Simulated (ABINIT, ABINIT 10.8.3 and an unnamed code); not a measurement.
# Cs2LiGaF6 (P-3m1): one GW calculation in two programs

At matched settings, how closely do two programs agree for Cs2LiGaF6 (P-3m1)?

Main program and level: ABINIT 10.8.3 and the unnamed code; LDA and many-body steps on it, plane waves.

### 1. Set-up

Symmetry: P-3m1, No. 164, trigonal system. Conventional cell: a = 6.249 Å, b = 6.249 Å, c = 5.086 Å, α = 90.00°, β = 90.00°, γ = 120.00°. Cs has 12 F at 3.14 to 3.33 Å nearest. Nearest to Li lie 6 F at 2.01 Å. Ga has 6 F at 1.93 Å nearest. Nearest to F lie 1 Ga at 1.93 Å and 1 Li at 2.01 Å and 4 Cs at 3.14 to 3.33 Å. Farther neighbours and most contacts between anions are not listed.

Coordinates:

```cif
data_structure
_symmetry_space_group_name_H-M 'P-3m1'
_symmetry_Int_Tables_number 164
_cell_length_a 6.2490
_cell_length_b 6.2490
_cell_length_c 5.0860
_cell_angle_alpha 90.000
_cell_angle_beta 90.000
_cell_angle_gamma 120.000
_cell_volume 172.00
loop_
_atom_site_label
_atom_site_type_symbol
_atom_site_symmetry_multiplicity
_atom_site_Wyckoff_symbol
_atom_site_fract_x
_atom_site_fract_y
_atom_site_fract_z
_atom_site_occupancy
Cs1 Cs 2 d 0.33333 0.66667 0.26990 1
Li1 Li 1 b 0.00000 0.00000 0.50000 1
Ga1 Ga 1 a 0.00000 0.00000 0.00000 1
F1 F 6 i 0.13900 0.27800 0.76180 1
```

The cell and positions come from the Crystallography Open Database and are kept as given unless a step says otherwise. Spin-orbit coupling is left out unless a step names it.

### 2. Empty states on the mesh, 3×3×2 mesh, 340 bands

This step: ABINIT 10.8.3; DFT, LDA, plane waves, norm-conserving pseudopotentials.

The sums over transitions need many empty states on a uniform mesh; this step solves for them.

Input file run.abi:

```
acell 3*1.0 Angstrom
rprim 
  6.248999999972 0.000000000007 0.000000000000
  -3.124499999992 5.411792748221 0.000000000000
  0.000000000000 0.000000000000 5.086000000000
ntypat 4
znucl 55 3 31 9
natom 10
typat 1 1 2 3 4 4 4 4 4 4
xred 
  0.333333333333 0.666666666667 0.269900000000
  0.666666666667 0.333333333333 0.730100000000
  0.000000000000 0.000000000000 0.500000000000
  0.000000000000 0.000000000000 0.000000000000
  0.139000000000 0.278000000000 0.761800000000
  0.722000000000 0.861000000000 0.761800000000
  0.139000000000 0.861000000000 0.761800000000
  0.278000000000 0.139000000000 0.238200000000
  0.861000000000 0.722000000000 0.238200000000
  0.861000000000 0.139000000000 0.238200000000
pp_dirpath "pseudos"
pseudos "Cs.upf, Li.upf, Ga.upf, F.upf"
ecut 45
ngkpt 3 3 2
nshiftk 1
shiftk 0 0 0
kptopt 1
chksymbreak 0
iscf -2
irdden 1
istwfk *1
nband 340
nbdbuf 30
tolwfr 1e-09
nstep 60
prtvol 0
indata_prefix "in"
outdata_prefix "out"
tmpdata_prefix "tmp"
```

Launch:

```bash
> OMP_NUM_THREADS=1 mpirun -n 4 abinit run.abi > log
```

Numbers of over 12 decimals in the logs are rounded to 6 here.

Output:

```text
.Version 10.8.3 of ABINIT. v10.8.2 released Aug 2026.

 Symmetries : space group P-3 m 1 (#164); Bravais hP (primitive hexag.)
[... echo of the input left out ...]
== DATASET  1 ==================================================================
-   mpi_nproc: 4, omp_nthreads: 1 (-1 if OMP is not activated)

--- !DatasetInfo
iteration_state: {dtset: 1, }
dimensions: {natom: 10, nkpt: 6, mband: 340, nsppol: 1, nspinor: 1, nspden: 1, mpw: 16782, }
cutoff_energies: {ecut:  45.0, pawecutdg:  -1.0, }
[...]
2.81895    2.81895    2.83304    2.83306    2.84896    2.84896    2.84905    2.85025
   2.87240    2.87242    2.88174    2.88180    2.88995    2.89399    2.89758    2.89765
   2.90004    2.91622    2.94106    2.94462
 prteigrs : prtvol=0 or 1, do not print more k-points.

== END DATASET(S) ==============================================================
================================================================================

 -outvars: echo values of variables after computation  --------
            nband         340
             nkpt           6
          spgroup         164
 [... the other variables as echoed above ...]

 Calculation completed.
```

Elapsed: 13 min, on 4 MPI ranks of Intel Xeon Platinum 8488C (Sapphire Rapids), shared host; peak memory 1.1 GiB.

Numbers from this step:

- gap: 5.993 eV
- k of the valence top: 0, 0, 0
- k of the conduction bottom: 0, 0, 0
- least direct gap: 5.993 eV
- k points computed: 6
- lowest point of the top converged band, above the valence top: 72.4171 eV

On this mesh the gap is 5.993 eV.

The density comes from a self-consistent run that is not shown.

### 3. Screening, 3×3×2 mesh, 151 bands, screening to 141.5 eV

The RPA dielectric matrix is built and inverted for each q.

This step: RPA screening on LDA, plane waves, norm-conserving pseudopotentials.

Changes to run.abi since step 2:

```diff
@@ -28,10 +28,11 @@
 chksymbreak 0
-iscf -2
-irdden 1
 istwfk *1
-nband 340
-nbdbuf 30
-tolwfr 1e-09
-nstep 60
-prtvol 0
+occopt 1
+irdwfk 1
+optdriver 3
+nband 151
+ecuteps 5.2
+inclvkb 2
+awtr 1
+symchi 1
 indata_prefix "in"
```

Output:

```text
.Version 10.8.3 of ABINIT. v10.8.2 released Aug 2026.

 Symmetries : space group P-3 m 1 (#164); Bravais hP (primitive hexag.)
[... echo of the input left out ...]
== DATASET  1 ==================================================================
-   mpi_nproc: 4, omp_nthreads: 1 (-1 if OMP is not activated)

--- !DatasetInfo
iteration_state: {dtset: 1, }
dimensions: {natom: 10, nkpt: 6, mband: 151, nsppol: 1, nspinor: 1, nspden: 1, mpw: 16782, }
cutoff_energies: {ecut:  45.0, pawecutdg:  -1.0, }
electrons: {nelect:   8.40000000E+01, charge:   0.00000000E+00, occopt:   1.00000000E+00, tsmear:   1.00000000E-02, }

 SCREENING: Calculation of the susceptibility and dielectric matrices

 Based on a program developped by R.W. Godby, V. Olevano, G. Onida, and L. Reining.
 Incorporated in ABINIT by V. Olevano, G.-M. Rignanese, and M. Torrent.
.Using double precision arithmetic ; gwpc =  8

[... cell and pseudopotentials left out ...]
--------------------------------------------------------------------------------

 ==== K-mesh for the wavefunctions ====
 Number of points in the irreducible wedge :     6
[... list of points left out ...]
 Together with 12 symmetry operations and time-reversal symmetry
 yields    18 points in the full Brillouin Zone.

 ==== Q-mesh for the screening function ====
 Number of points in the irreducible wedge :     6
[... list of points left out ...]
 Together with 12 symmetry operations and time-reversal symmetry
 yields    18 points in the full Brillouin Zone.

 setmesh: FFT mesh size selected  =    45x   45x   40
          total number of points  =        81000

 vcoul_init : cutoff-mode = AUXILIARY_FUNCTION
 q-points for optical limit:   1
     1)      0.000010    0.000020    0.000030

- screening: taking advantage of time-reversal symmetry
- Maximum band index for partially occupied states nbvw = 42
- Remaining bands to be divided among processors   nbcw = 109
- Number of bands treated by each node ~27

 Number of electrons calculated from density =   84.0000; Expected =   84.0000
 average of density, n =  0.072369
 r_s =    1.4886
 omega_plasma =   25.9497 [eV]

 calculating chi0 at frequencies [eV] :
  1    0.000000E+00    0.000000E+00
  2    0.000000E+00    2.594973E+01

--------------------------------------------------------------------------------
  q-point number  1        q = ( 0.000000, 0.000000, 0.000000) [r.l.u.]
--------------------------------------------------------------------------------
[... chi0 elements left out ...]
 For q-point:  0.000010 0.000020 0.000030
  dielectric constant =   2.1900
  dielectric constant without local fields =   2.4625

  Average fulfillment of the sum rule on Im[epsilon] for q-point    1 :     35.05  [%]
[... wings left out ...]
  q-point number  2        q = ( 0.333333, 0.000000, 0.000000) [r.l.u.]
--------------------------------------------------------------------------------
[... chi0 elements left out ...]
  Average fulfillment of the sum rule on Im[epsilon] for q-point    2 :     41.78  [%]

 [... 4 further q-points ...]
```

Elapsed: 4.6 min, on 4 MPI ranks; peak memory 4.2 GiB.

This step gave:

```yaml
eps_infinity_with_local_fields_on_this_mesh_along_the_program_s_q_direction: 2.19
the_same_without_local_fields: 2.462
plasma_frequency: 25.95 eV
plane_waves_in_the_screening_matrix: 645
```

Local fields lower ε∞ by 11 %. On a Γ-centred mesh this coarse the value itself is usually too large, while a short band sum pulls it down.

### 4. ABINIT, norm-conserving, Godby-Needs plasmon pole

The self-energy is evaluated for the states that the input lists, and the levels follow from it, in one-shot runs by the linearised quasiparticle equation.

This step: G0W0 on LDA, plane waves, norm-conserving pseudopotentials.

Changes to run.abi since step 3:

```diff
@@ -31,8 +31,15 @@
 irdwfk 1
-optdriver 3
+optdriver 4
 nband 151
+gwcalctyp 0
+ecutsigx 45
+symsigma 1
+nkptgw 1
+kptgw 
+  0.0000000000 0.0000000000 0.0000000000
+bdgw 
+  40 44
 ecuteps 5.2
-inclvkb 2
-awtr 1
-symchi 1
+irdscr 1
+ppmodel 1
 indata_prefix "in"
```

Output:

```text
.Version 10.8.3 of ABINIT. v10.8.2 released Aug 2026.

 Symmetries : space group P-3 m 1 (#164); Bravais hP (primitive hexag.)
[... echo of the input left out ...]
== DATASET  1 ==================================================================
-   mpi_nproc: 4, omp_nthreads: 1 (-1 if OMP is not activated)

--- !DatasetInfo
iteration_state: {dtset: 1, }
dimensions: {natom: 10, nkpt: 6, mband: 151, nsppol: 1, nspinor: 1, nspden: 1, mpw: 16782, }
cutoff_energies: {ecut:  45.0, pawecutdg:  -1.0, }
electrons: {nelect:   8.40000000E+01, charge:   0.00000000E+00, occopt:   1.00000000E+00, tsmear:   1.00000000E-02, }

 SIGMA: Calculation of the GW corrections

 Based on a program developped by R.W. Godby, V. Olevano, G. Onida, and L. Reining.
 Incorporated in ABINIT by V. Olevano, G.-M. Rignanese, and M. Torrent.
.Using double precision arithmetic ; gwpc =  8

[... cell and pseudopotentials left out ...]
--------------------------------------------------------------------------------

 ==== K-mesh for the wavefunctions ====
 Number of points in the irreducible wedge :     6
[... list of points left out ...]
 Together with 12 symmetry operations and time-reversal symmetry
 yields    18 points in the full Brillouin Zone.

 ==== Q-mesh for screening function ====
 Number of points in the irreducible wedge :     6
[... list of points left out ...]
 Together with 12 symmetry operations and time-reversal symmetry
 yields    18 points in the full Brillouin Zone.

 vcoul_init : cutoff-mode = AUXILIARY_FUNCTION
 q-points for optical limit:   1
     1)      0.000010    0.000020    0.000030
 setmesh: FFT mesh size selected  =    64x   64x   60
          total number of points  =       245760

 Number of electrons calculated from density =   84.0000; Expected =   84.0000
 average of density, n =  0.072369
 r_s =    1.4886
 omega_plasma =   25.9497 [eV]

 === KS Band Gaps ===
  >>>> For spin  1
   Minimum direct gap =   5.9934 [eV], located at k-point      :   0.0000  0.0000  0.0000
   Fundamental gap    =   5.9934 [eV], Top of valence bands at :   0.0000  0.0000  0.0000
                                       Bottom of conduction at :   0.0000  0.0000  0.0000
 SIGMA fundamental parameters:
 PLASMON POLE MODEL  1
 number of plane-waves for SigmaX                16679
 number of plane-waves for SigmaC and W            645
 number of plane-waves for wavefunctions         16679
 number of bands                                   151
 number of independent spin polarizations            1
 number of spinorial components                      1
 number of k-points in IBZ                           6
 number of q-points in IBZ                           6
 number of symmetry operations                      12
 number of k-points in BZ                           18
 number of q-points in BZ                           18
 number of frequencies for dSigma/dE                 9
 frequency step for dSigma/dE [eV]                0.25
 number of omega for Sigma on real axis              0
 max omega for Sigma on real axis  [eV]           0.00
 zcut for avoiding poles [eV]                     0.10

 EPSILON^-1 parameters (SCR file):
 dimension of the eps^-1 matrix on file            645
 dimension of the eps^-1 matrix used               645
 number of plane-waves for wavefunctions         16679
 number of bands                                   151
 number of q-points in IBZ                           6
 number of frequencies                               2
 number of real frequencies                          1
 number of imag frequencies                          1

 matrix elements of self-energy operator (all in [eV])

 Perturbative Calculation

--- !SelfEnergy_ee
iteration_state: {dtset: 1, }
kpoint     : [   0.000,    0.000,    0.000, ]
spin       : 1
KS_gap     :    5.993
QP_gap     :   10.077
Delta_QP_KS:    4.083
data: !SigmaeeData |
     Band     E0 <VxcDFT>   SigX SigC(E0)      Z dSigC/dE  Sig(E)    E-E0       E
       40  -0.751 -22.267 -30.024   5.464   0.798  -0.253 -24.097  -1.830  -2.581
       41  -0.751 -22.267 -30.024   5.464   0.798  -0.253 -24.097  -1.830  -2.581
       42  -0.612 -22.365 -30.250   5.604   0.795  -0.257 -24.180  -1.814  -2.426
       43   5.381 -12.794  -7.850  -2.352   0.876  -0.142 -10.525   2.269   7.650
       44   7.752  -8.880  -4.161  -2.580   0.887  -0.128  -6.983   1.896   9.648

== END DATASET(S) ==============================================================
================================================================================

 -outvars: echo values of variables after computation  --------
           etotal      0.0000000000E+00
            nband         151
             nkpt           6
          spgroup         164
 [... the other variables as echoed above ...]

 Calculation completed.
```

Wall time 25 s (4 MPI ranks); peak memory 2.5 GiB.

This step gave:

| Quantity | Value |
| --- | --- |
| G0W0 gap on the points computed | 10.08 eV |
| starting gap on the mesh | 5.993 eV |
| k of the valence top | 0, 0, 0 |
| k of the conduction bottom | 0, 0, 0 |
| Z at the valence top | 0.795 |
| Z at the conduction bottom | 0.876 |
| least direct G0W0 gap on the computed points | 10.08 eV |

The gap on the mesh goes from 5.99 eV to 10.08 eV, a correction of +4.08 eV.

### 5. Screening, 3×3×2 mesh, 151 bands, screening to 141.5 eV

This step: RPA screening on LDA, plane waves, norm-conserving pseudopotentials.

Changes to run.abi since step 4:

```diff
@@ -31,15 +31,14 @@
 irdwfk 1
-optdriver 4
+optdriver 3
 nband 151
-gwcalctyp 0
-ecutsigx 45
-symsigma 1
-nkptgw 1
-kptgw 
-  0.0000000000 0.0000000000 0.0000000000
-bdgw 
-  40 44
 ecuteps 5.2
-irdscr 1
-ppmodel 1
+inclvkb 2
+awtr 1
+symchi 1
+gwcalctyp 2
+nfreqre 16
+freqremax 40 eV
+nfreqim 8
+spmeth 1
+nomegasf 120
 indata_prefix "in"
```

Output:

```text
.Version 10.8.3 of ABINIT. v10.8.2 released Aug 2026.

 Symmetries : space group P-3 m 1 (#164); Bravais hP (primitive hexag.)
[... echo of the input left out ...]
== DATASET  1 ==================================================================
-   mpi_nproc: 4, omp_nthreads: 1 (-1 if OMP is not activated)

--- !DatasetInfo
iteration_state: {dtset: 1, }
dimensions: {natom: 10, nkpt: 6, mband: 151, nsppol: 1, nspinor: 1, nspden: 1, mpw: 16782, }
cutoff_energies: {ecut:  45.0, pawecutdg:  -1.0, }
electrons: {nelect:   8.40000000E+01, charge:   0.00000000E+00, occopt:   1.00000000E+00, tsmear:   1.00000000E-02, }

 SCREENING: Calculation of the susceptibility and dielectric matrices

 Based on a program developped by R.W. Godby, V. Olevano, G. Onida, and L. Reining.
 Incorporated in ABINIT by V. Olevano, G.-M. Rignanese, and M. Torrent.
.Using double precision arithmetic ; gwpc =  8

[... cell and pseudopotentials left out ...]
--------------------------------------------------------------------------------

 ==== K-mesh for the wavefunctions ====
 Number of points in the irreducible wedge :     6
[... list of points left out ...]
 Together with 12 symmetry operations and time-reversal symmetry
 yields    18 points in the full Brillouin Zone.

 ==== Q-mesh for the screening function ====
 Number of points in the irreducible wedge :     6
[... list of points left out ...]
 Together with 12 symmetry operations and time-reversal symmetry
 yields    18 points in the full Brillouin Zone.

 setmesh: FFT mesh size selected  =    45x   45x   40
          total number of points  =        81000

 vcoul_init : cutoff-mode = AUXILIARY_FUNCTION
 q-points for optical limit:   1
     1)      0.000010    0.000020    0.000030

- screening: taking advantage of time-reversal symmetry
- Maximum band index for partially occupied states nbvw = 42
- Remaining bands to be divided among processors   nbcw = 109
- Number of bands treated by each node ~27

 Number of electrons calculated from density =   84.0000; Expected =   84.0000
 average of density, n =  0.072369
 r_s =    1.4886
 omega_plasma =   25.9497 [eV]

 calculating chi0 at frequencies [eV] :
  1    0.000000E+00    0.000000E+00
  2    2.666667E+00    0.000000E+00
  3    5.333333E+00    0.000000E+00
[...]
23    0.000000E+00    6.608946E+01
 24    0.000000E+00    9.305468E+01

--------------------------------------------------------------------------------
  q-point number  1        q = ( 0.000000, 0.000000, 0.000000) [r.l.u.]
--------------------------------------------------------------------------------
[... chi0 elements left out ...]
  [... further frequencies ...]

 No. of calculated frequencies >  15, stop printing
 For q-point:  0.000010 0.000020 0.000030
  dielectric constant =   2.1958
  dielectric constant without local fields =   2.4701

  Average fulfillment of the sum rule on Im[epsilon] for q-point    1 :     35.05  [%]
[... wings left out ...]
  q-point number  2        q = ( 0.333333, 0.000000, 0.000000) [r.l.u.]
--------------------------------------------------------------------------------
[... chi0 elements left out ...]
  [... further frequencies ...]

 No. of calculated frequencies >  15, stop printing
  Average fulfillment of the sum rule on Im[epsilon] for q-point    2 :     41.79  [%]

 [... 4 further q-points ...]
```

The job ended after 7.6 min (4 MPI ranks; peak memory 7.3 GiB).

Numbers from this step:

- ε∞ with local fields, on this mesh, along the program's q direction: 2.196
- the same without local fields: 2.470
- plasma frequency: 25.95 eV
- plane waves in the screening matrix: 645

[end of part 1 of 3]

[Paths, hosts, dates, memory and timing lines, banners, echoed tables and standing remarks are left out of the program output.]

[Logs are printed without paths, hosts, clocks, repeated set-up lines and the standing remarks that a program may print on its own settings, such as how far it seeks lower states.]

[Runs of the session that timed out or met a known fault of the program may be left out.]

[Hosts, paths, dates, database ids (printed as entryN), source tags and the programs' standing remarks are cut or masked in the printed files.]

[G0W0 gaps are taken among the corrected bands and points alone; a level outside them can change the order at an edge.]

[Where the unnamed code stands beside ABINIT at settings called matched, ABINIT's density can come from a denser mesh and the files from another edition; pairs whose starting gaps differed by over 0.03 eV were left out, so agreement reads better than it is.]
